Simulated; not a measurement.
**Angle-resolved view of the (110) face of CsCl-type CsI (12-atom slab)**

Aim: the bands that angle-resolved photoemission would see on the (110) face of CsCl-type CsI (12-atom slab), and the vacuum level. Spin–orbit coupling is left out of the bands unless a step names it.

Method: DFT, PBE, plane-wave PAW, default files, scalar-relativistic, in the first sound run; inputs show where later runs differ.

### Step 1. The structure

It takes space group Pm-3m (No. 221, cubic). Conventional cell: a = 4.567 Å, b = 4.567 Å, c = 4.567 Å, α = 90.00°, β = 90.00°, γ = 90.00°. Cs has 8 I at 3.95 Å nearest. Nearest to I lie 8 Cs at 3.95 Å. Farther neighbours and most contacts between anions are not listed.

### Step 2. The crystal that the slab is cut from

The crystal itself, as given and without relaxation, is the reference for what the surface changes.

Input file input.yaml:

```yaml
crystal:
  lattice:
    - [4.5667, 0.0, 0.0]
    - [0.0, 4.5667, 0.0]
    - [0.0, 0.0, 4.5667]
  atoms:
    - { symbol: Cs, position: [0.0, 0.0, 0.0] }
    - { symbol: I, position: [0.5, 0.5, 0.5] }
kpoints:
  mp_grid: { grid: [6, 6, 6] }
scf:
  occupations: { method: fermi_dirac, width: 0.02 }
  n_extra_bands: 12
hamiltonian:
  xc: pbe
  pseudopotentials: { kind: paw }
output:
  forces: true
  stress: true
  dos:
    projected: true
    de: 0.05
    e_range: [-30, 12]
    nscf_kmesh: { grid: [10, 10, 10] }
```

The run is started by

```bash
dft run input.yaml --threads 4 --pin off --max-ram 14336MiB --backend cpu --events-out ev --progress --plain --runs-dir out
```

Numbers of over 12 decimals in the logs are rounded to 6 here.

Output:

```text
scf.n_extra_bands = 12 over 13 filled bands (N_el = 26.0): the run solves 25 bands
Engine: dft, aarch64-unknown-linux-gnu
Pseudopotentials: kind: paw
Pseudopotential: Cs, paw, valence charge 9, recommended cutoff 420 eV (normal), Cs.paw
Pseudopotential: I, paw, valence charge 17, recommended cutoff 420 eV (normal), I.paw
Functional definition: PBE
  parameter kappa = 0.804
  parameter beta = 0.066725
  exchange = pbe_x(kappa = kappa, mu = beta*pi^2/3)
  correlation = pbe_c(beta = beta)
Crystal: 2 atoms, lattice volume = 95.237 Å³
Basis set: ecut = 420 eV, 1863 PW (Γ), exchange–correlation on 64×64×64 points (8 copies of the dense FFT grid, shifted against one another)
Bands: 25, of which v1, the nominal top of the filled ones, is band 13 counted from 1 (12 counted from 0)
Symmetry: 48 space group operations
Space group: Pm-3m (ITA 221), of the structure as read, at distance tolerance 4.6e-5 Å
k-points: 20 of 216
Non-local potential: Cs, projectors of the file, l = 0: 3, l = 1: 2, l = 2: 2, l = 3: 2
Non-local potential: I, projectors of the file, l = 0: 2, l = 1: 2, l = 2: 2, l = 3: 2
PAW form: soft (Blöchl's): semilocal exchange-correlation on the pseudo side does not see the compensation charge
PAW one-centre angular grid: Cs, 194 points (default); XC on 64 Gauss nodes
PAW one-centre angular grid: I, 590 points (default); XC on 64 Gauss nodes
Initial density: superposition of atomic densities (neutral atoms: chi_scale 0, normalization atom), corrected by the library's trained network
Initial wavefunctions: pseudopotential atomic-orbital guess
Functional: x = pbe(κ = 0.804, μ = 0.219515), c = pbe(β = 0.066725)
SCF iter   1: F=—  HF=-13186.738397 eV  |F-HF|=—  |Δ(HF+E_count)|=         —  Δρ=3.72e-4  dr2=9.85e-5  ethr=1.77e-3  ⟨swp⟩=9.8  Hψ=3093  notcnv=0  defer=7
preconditioner: auto → Resta (q_TF=auto, 2.197 Å⁻¹)  ε∞=2.1  [insulator: Δε(μ)=3.900 eV  Ē_g=13.642 eV  σ=0.020 eV  W_gap=1.00  n_scr=18 (ndim 8)  ℏωp=14.2 eV  f_vac=0.025  D(μ)=0.00/eV (n_scr^D=0)  ε∞_Penn≈2.1]
SCF iter   2: F=—  HF=-13186.738880 eV  |F-HF|=—  |Δ(HF+E_count)|=   4.83e-4  Δρ=2.28e-4  dr2=4.15e-5  ethr=3.79e-7  ⟨swp⟩=3.0  Hψ=1172  notcnv=0  defer=105
SCF iter   3: F=—  HF=-13186.739125 eV  |F-HF|=—  |Δ(HF+E_count)|=   2.45e-4  Δρ=6.39e-5  dr2=2.23e-6  ethr=1.59e-7  ⟨swp⟩=2.0  Hψ=653  notcnv=0  defer=105
SCF iter   4: F=—  HF=-13186.739125 eV  |F-HF|=—  |Δ(HF+E_count)|=   8.98e-8  Δρ=2.66e-5  dr2=3.46e-7  ethr=8.58e-9  ⟨swp⟩=2.0  Hψ=651  notcnv=0  defer=105
iter 5 did not close the SCF: its close was put off for the readings that it lacked (scf_convergence_deferred on its scf_iter line)
SCF iter   5: F=-13186.739125 eV  HF=-13186.739125 eV  |F-HF|=5.89e-9  |Δ(HF+E_count)|=   3.21e-7  Δρ=4.04e-6  dr2=2.91e-8  ethr=1.33e-9  ⟨swp⟩=2.1  Hψ=535  notcnv=0  defer=105
SCF iter   6: F=-13186.739125 eV  HF=-13186.739125 eV  |F-HF|=1.51e-9  |Δ(HF+E_count)|=   1.32e-8  Δρ=1.35e-6  dr2=1.02e-9  ethr=1.12e-10  ⟨swp⟩=8.8  Hψ=2948  notcnv=0
SCF 1 converged in 6 iterations: F = -13186.739125 eV  dr2 = 1.02e-9
  greatest PAW one-centre occupation: 0.999 electrons in one spin orbital (limit 2), on the I atom at site 1 (counted from 0), in its partial waves of l = 2
NSCF: frozen V_eff on 56 k-points
SCF converged after 6 iterations
Free energy (F): -13186.739125 eV
Harris-Foulkes:  -13186.739125 eV  (|F-HF|=1.51e-9)
Internal energy: -13186.739125 eV  (E = F + TS)
E sigma→0 (E₀):  -13186.739125 eV
Fermi energy:    5.939579 eV
--- Per-component energies (eV) ---
  E_band       = -434.281771
  E_kinetic    = 331.752136
  E_local      = -2447.954520  (includes V_loc(G=0)·N_el)
  E_nonlocal   = -60.042273
  E_hartree    = 1218.294130
  E_xc         = -303.040366
  E_vxc        = -255.934415  (∫ρ·V_xc dr)
  E_paw        = -9883.758127  (= ΣΔE_a)
  E_vpaw       = -438.690853  (= ΣTr[D̂ρ^β])
  E_aug_tail   = 0.000003  (compensation charges beyond the density's cutoff)
  E_ewald      = -2041.990108
  E_smearing   = -0.000000  (= −TS)
  E_closure    = 0.000000  (closes the sum)
  Σ components = -13186.739125   (vs F -13186.739125, Δ=0.00e0)
--- Forces (eV/Å), atoms counted from 1 ---
  atom   1  Cs    -0.00000000     0.00000000    -0.00000000
  atom   2  I      0.00000000    -0.00000000    -0.00000000
  max |Σ_I F_I| component: 1.18e-29 eV/Å
--- Stress (GPa, compression-positive) ---
        0.753641       0.000000       0.000000
       -0.000000       0.753641       0.000000
        0.000000       0.000000       0.753641
  P = ⅓ Tr σ = 0.7536 GPa (7.536 kbar)
--- Band table (eV; the first three rows and the last of 20) ---
  k-point 0: bands = [... 9 lower, -3.0905, 3.8963, 3.8963, 3.8963, 7.8713, 8.1778, 8.1778, 11.7670, ... 8 higher]
  k-point 1: bands = [... 9 lower, -3.0748, 3.4280, 3.8598, 3.8598, 8.3422, 8.4412, 8.7888, 11.6737, ... 8 higher]
  k-point 2: bands = [... 9 lower, -3.0429, 2.7216, 3.7844, 3.7844, 8.7966, 9.6135, 10.0849, 11.4576, ... 8 higher]
  k-point 19: bands = [... 9 lower, -3.3419, 2.6826, 2.6826, 2.6826, 11.1701, 11.1701, 11.1701, 11.8555, ... 8 higher]
```

Wall time 2.8 s (4 threads of Arm Neoverse V1, shared host); peak memory 0.39 GiB; 8.4 s of CPU time.

Numbers from this step:

```
free energy                                    : -13186.7391 eV
Fermi energy                                   : 5.940 eV
symmetry operations                            : 48
pressure                                       : 0.7536 GPa
gap on the k-mesh                              : 3.890 eV
zero of energy                                 : valence-band maximum
share of occupied states in no projected shell : 0.0048 of the occupied states in the window
```

The spectra weight each projected shell by its atomic cross section (Dirac–Hartree–Slater) and angular factor, for unpolarised light with the analyser at 54.7° from the beam. Broadening, on top of any smearing of the DOS itself: a Gaussian of 0.45 eV and a Lorentzian of 0.2 eV plus 0.08 times the binding energy (full widths), Fermi edge at 77 K. Curves are cut 10 eV under the photon energy, above any shell that the free atom's threshold puts out of reach, or at the lower edge of the window: 9.5 eV at 21.2 eV, 21.9 eV at 100 eV, 21.9 eV at 1486.7 eV, 21.9 eV at 5950 eV and 21.9 eV at 9251.7 eV. Dipole terms alone, which is rough above 3 keV; no background, satellites or final-state effects.

How the area divides among the shells (%):

| shell | 21.2 eV | 100 eV | 1486.7 eV | 5950 eV | 9251.7 eV |
| --- | --- | --- | --- | --- | --- |
| Cs 5s | 0.0 | 19.3 | 15.5 | 19.9 | 23.0 |
| Cs 5p | 68.4 | 39.4 | 43.8 | 39.7 | 36.7 |
| I 5s | 0.0 | 15.9 | 12.0 | 15.3 | 17.5 |
| I 5p | 31.5 | 25.1 | 28.5 | 24.8 | 22.5 |

Cross sections used, in Mb an electron:

| shell | 21.2 eV | 100 eV | 1486.7 eV | 5950 eV | 9251.7 eV |
| --- | --- | --- | --- | --- | --- |
| Cs 5s | - | 0.057 | 0.0013 | 9.3e-5 | 3.8e-5 |
| Cs 5p | 4.1 | 0.037 | 0.0011 | 6.0e-5 | 1.9e-5 |
| I 5s | - | 0.046 | 9.6e-4 | 7.1e-5 | 2.8e-5 |
| I 5p | 1.9 | 0.024 | 7.5e-4 | 3.8e-5 | 1.2e-5 |

### Step 3. Relaxation

System of this step: CsI. The cell holds 12 atoms: 6 Cs and 6 I. Its edges and angles: a = 4.567 Å, b = 6.458 Å, c = 30.146 Å, α = 90.0°, β = 90.0°, γ = 90.0°. It derives from CsI. How the cell was made: stoichiometric; both faces alike. Regions: L1, 2 atoms (1 I and 1 Cs); L2, 2 atoms (1 I and 1 Cs); L3, 2 atoms (1 Cs and 1 I); rest, 6 atoms (3 Cs and 3 I). Vacuum lies along c.

The cut or typed positions aren't at rest, and spectra shift with geometry, so the relaxation comes first. 4 atoms are held to stand for the bulk.

Input file input.yaml:

```yaml
crystal:
  lattice:
    - [4.5667, 0.0, 0.0]
    - [0.0, 6.4582890753, 0.0]
    - [0.0, 0.0, 30.1457226882]
  atoms:
    - { symbol: Cs, position: [1.0, 0.0, 0.767794587] }
    - { symbol: I, position: [0.5, 0.5, 0.767794587] }
    - { symbol: Cs, position: [1.0, 0.5, 0.660676752] }
    - { symbol: I, position: [0.5, 0.0, 0.660676752] }
    - { symbol: Cs, position: [1.0, 0.0, 0.553558917] }
    - { symbol: I, position: [0.5, 0.5, 0.553558917] }
    - { symbol: Cs, position: [1.0, 0.5, 0.446441083] }
    - { symbol: I, position: [0.5, 0.0, 0.446441083] }
    - { symbol: Cs, position: [1.0, 0.0, 0.339323248] }
    - { symbol: I, position: [0.5, 0.5, 0.339323248] }
    - { symbol: Cs, position: [1.0, 0.5, 0.232205413] }
    - { symbol: I, position: [0.5, 0.0, 0.232205413] }
kpoints:
  mp_grid: { grid: [6, 4, 1] }
scf:
  occupations: { method: fermi_dirac, width: 0.02 }
  n_extra_bands: 11
hamiltonian:
  xc: pbe
  pseudopotentials: { kind: paw }
output:
  forces: true
  write_potential: true
  volumetric_format: []
relax:
  f_tol: 0.03
  max_steps: 45
  constraints: [{ sites: [4, 5, 6, 7] }]
```

Output:

```text
[...]
Crystal: 12 atoms, lattice volume = 889.090 Å³
Basis set: ecut = 420 eV, 17399 PW (Γ), exchange–correlation on 64×90×432 points (8 copies of the dense FFT grid, shifted against one another)
Bands: 89, of which v1, the nominal top of the filled ones, is band 78 counted from 1 (77 counted from 0)
Symmetry: 8 space group operations
[...]
k-points: 12 of 24
[...]
SCF iter   1: F=—  HF=-79120.075691 eV  |F-HF|=—  |Δ(HF+E_count)|=         —  Δρ=5.10e-4  dr2=1.85e-2  ethr=1.77e-3  ⟨swp⟩=14.0  Hψ=5815  notcnv=0  defer=1
[...]
SCF iter   6: F=-79120.077769 eV  HF=-79120.077770 eV  |F-HF|=7.66e-8  |Δ(HF+E_count)|=   2.07e-6  Δρ=4.34e-6  dr2=2.41e-7  ethr=1.31e-9  ⟨swp⟩=8.0  Hψ=7809  notcnv=0
SCF 1 converged in 6 iterations: F = -79120.077769 eV  dr2 = 2.41e-7
[...]
relax step   1: F+E_penalty+E_count = -79120.07776944 eV  Δ(F+E_penalty+E_count) = +0.000e0 eV  max|allowed force component| = 9.195e-2 eV/Å  Δτ_max = 0.0000 Å  (6 SCF iters, dr2 threshold 2.25e-5 eV, accepted)
[...]
iter 1 solved again at ethr=1.15e-5 eV; its pass at ethr=3.10e-3 eV (dr2=1.79e-2 eV) is discarded
[...]
SCF iter   6: F=-79120.094534 eV  HF=-79120.094534 eV  |F-HF|=4.58e-8  |Δ(HF+E_count)|=   8.48e-7  Δρ=2.62e-6  dr2=5.65e-8  ethr=6.41e-11  ⟨swp⟩=10.0  Hψ=7588  notcnv=0
SCF 2 converged in 6 iterations: F = -79120.094534 eV  dr2 = 5.65e-8
relax step   2: F+E_penalty+E_count = -79120.09453430 eV  Δ(F+E_penalty+E_count) = -1.676e-2 eV  max|allowed force component| = 4.939e-2 eV/Å  Δτ_max = 0.0857 Å  (6 SCF iters, accepted)
SCF iter   1: F=—  HF=-79120.109385 eV  |F-HF|=—  |Δ(HF+E_count)|=         —  Δρ=1.24e-3  dr2=3.45e-2  ethr=3.39e-4  ⟨swp⟩=6.7  Hψ=2523  notcnv=0  defer=51
[...]
SCF iter   7: F=-79120.105882 eV  HF=-79120.105882 eV  |F-HF|=2.26e-9  |Δ(HF+E_count)|=   1.87e-7  Δρ=1.24e-6  dr2=1.45e-8  ethr=6.41e-11  ⟨swp⟩=9.0  Hψ=7374  notcnv=0
SCF 3 converged in 7 iterations: F = -79120.105882 eV  dr2 = 1.45e-8
[...]
relax step   3: F+E_penalty+E_count = -79120.10588214 eV  Δ(F+E_penalty+E_count) = -1.135e-2 eV  max|allowed force component| = 1.987e-2 eV/Å  Δτ_max = 0.1425 Å  (7 SCF iters, accepted)
NSCF: frozen V_eff on 12 k-points
the band table was solved once a step of the walk had ended and its energy, with any forces and stress, was formed, with the checks that follow a solve (6293 applications of the Hamiltonian). They found nothing against the state; the energy, forces and stress were not computed again (output.eigenvalues in the input reference)
WARN: The output density's exchange-correlation potential varies sharply where the density is thin. Do not read a vacuum level from v_tot or v_xc, or from such a field of the output density. On a cell that repeats whose density bears no net charge and no dipole along the vacuum's axis use v_es (v_loc + v_h of the components); under efield.dipole_correction with no amplitude use v_es + v_field, which holds any externa [...]
SCF converged after 7 iterations
Free energy (F): -79120.105882 eV
[...]
Internal energy: -79120.105882 eV  (E = F + TS)
E sigma→0 (E₀):  -79120.105882 eV
Fermi energy:    2.685476 eV
[...]
--- Forces (eV/Å), atoms counted from 1 ---
  atom   1  Cs     0.00000000    -0.00000000    -0.00654032
  atom   2  I     -0.00000000     0.00000000     0.01023575
  atom   3  Cs     0.00000000     0.00000000    -0.01270059
  atom   4  I     -0.00000000     0.00000000     0.01986791
  atom   5  Cs    -0.00000000     0.00000000     0.04360002
  atom   6  I     -0.00000000    -0.00000000     0.06819560
  atom   7  Cs     0.00000000    -0.00000000    -0.04360002
  atom   8  I      0.00000000     0.00000000    -0.06819560
  atom   9  Cs    -0.00000000    -0.00000000     0.01270059
  atom  10  I      0.00000000    -0.00000000    -0.01986791
  atom  11  Cs    -0.00000000     0.00000000     0.00654032
  atom  12  I      0.00000000    -0.00000000    -0.01023575
  max |Σ_I F_I| component: 1.73e-17 eV/Å
--- Band table (eV; the first three rows and the last of 12) ---
  k-point 0: bands = [... 74 lower, 0.6656, 0.7250, 0.9705, 0.9712, 4.3835, 4.5166, 4.9908, 5.0506, ... 7 higher]
  k-point 1: bands = [... 74 lower, 0.6247, 0.6645, 0.9175, 0.9180, 4.8455, 4.8968, 5.2822, 5.3520, ... 7 higher]
  k-point 2: bands = [... 74 lower, 0.5960, 0.5960, 0.8668, 0.8668, 5.2956, 5.2956, 5.7682, 5.7682, ... 7 higher]
  k-point 11: bands = [... 74 lower, 0.5357, 0.5357, 0.6856, 0.6856, 5.1250, 5.1250, 5.4816, 5.4816, ... 7 higher]
--- Relaxed structure (3 steps of the walk, 3 accepted, 0 SCFs on fresh bases) ---
  F+E_penalty+E_count = -79120.10588214 eV   max|allowed force component| = 1.987e-2 eV/Å
  atoms:
    - { symbol: Cs, position: [1.000000, 0, 0.772736] }
    - { symbol: I, position: [0.500000, 0.500000, 0.775365] }
    - { symbol: Cs, position: [1.000000, 0.500000, 0.665730] }
    - { symbol: I, position: [0.500000, 0, 0.664462] }
    - { symbol: Cs, position: [1.000000, 0.0, 0.553558917] }
    - { symbol: I, position: [0.500000, 0.500000, 0.553558917] }
    - { symbol: Cs, position: [1.000000, 0.500000, 0.446441] }
    - { symbol: I, position: [0.500000, 0.0, 0.446441] }
    - { symbol: Cs, position: [1.000000, 0, 0.334270] }
    - { symbol: I, position: [0.500000, 0.500000, 0.335538] }
    - { symbol: Cs, position: [1.000000, 0.500000, 0.227264] }
    - { symbol: I, position: [0.500000, 0, 0.224635] }
```

Elapsed: 55 s, on 4 threads; peak memory 2.4 GiB.

The steps of the relaxation:

| step | energy less that of the first step (eV) | largest force component (eV/Å) |
| --- | --- | --- |
| 1 | 0.0000 | 0.0920 |
| 2 | -0.0168 | 0.0494 |
| 3 | -0.0281 | 0.0199 |

Forces are held to the 8 operations that the run works with; a distortion that breaks them can't arise in this run.

The atoms that moved most (Å):

| atom | dx | dy | dz | length |
| --- | --- | --- | --- | --- |
| I2 | 0.000 | 0.000 | 0.228 | 0.228 |
| I12 | 0.000 | 0.000 | -0.228 | 0.228 |
| Cs3 | 0.000 | 0.000 | 0.152 | 0.152 |
| Cs9 | 0.000 | 0.000 | -0.152 | 0.152 |
| Cs1 | 0.000 | 0.000 | 0.149 | 0.149 |
| Cs11 | 0.000 | 0.000 | -0.149 | 0.149 |
| I4 | 0.000 | 0.000 | 0.114 | 0.114 |
| I10 | 0.000 | 0.000 | -0.114 | 0.114 |

Numbers from this step:

* free energy: -79120.1059 eV
* Fermi energy: 2.685 eV
* symmetry operations: 8
* gap on the k-mesh: 3.412 eV
* ionisation potential, upper face: 4.911 eV
* upper vacuum level less the lowest empty level (Kohn–Sham affinity): 1.499 eV
* ionisation potential, lower face: 4.911 eV

The relaxation ends 2.3 meV an atom lower, with a largest force component of 0.020 eV/Å on the free atoms.

[end of part 1 of 3]

[Logs are printed without paths, hosts, clocks, repeated set-up lines and the standing remarks that a program may print on its own settings, such as how far it seeks lower states.]

[Hosts, paths, dates, database ids (printed as entryN), source tags and the programs' standing remarks are cut or masked in the printed files.]

[Maps of the electrostatic potential energy from the program leave out the sawtooth potential of an applied field or a dipole correction, so their vacuum need not be flat; work functions include it.]
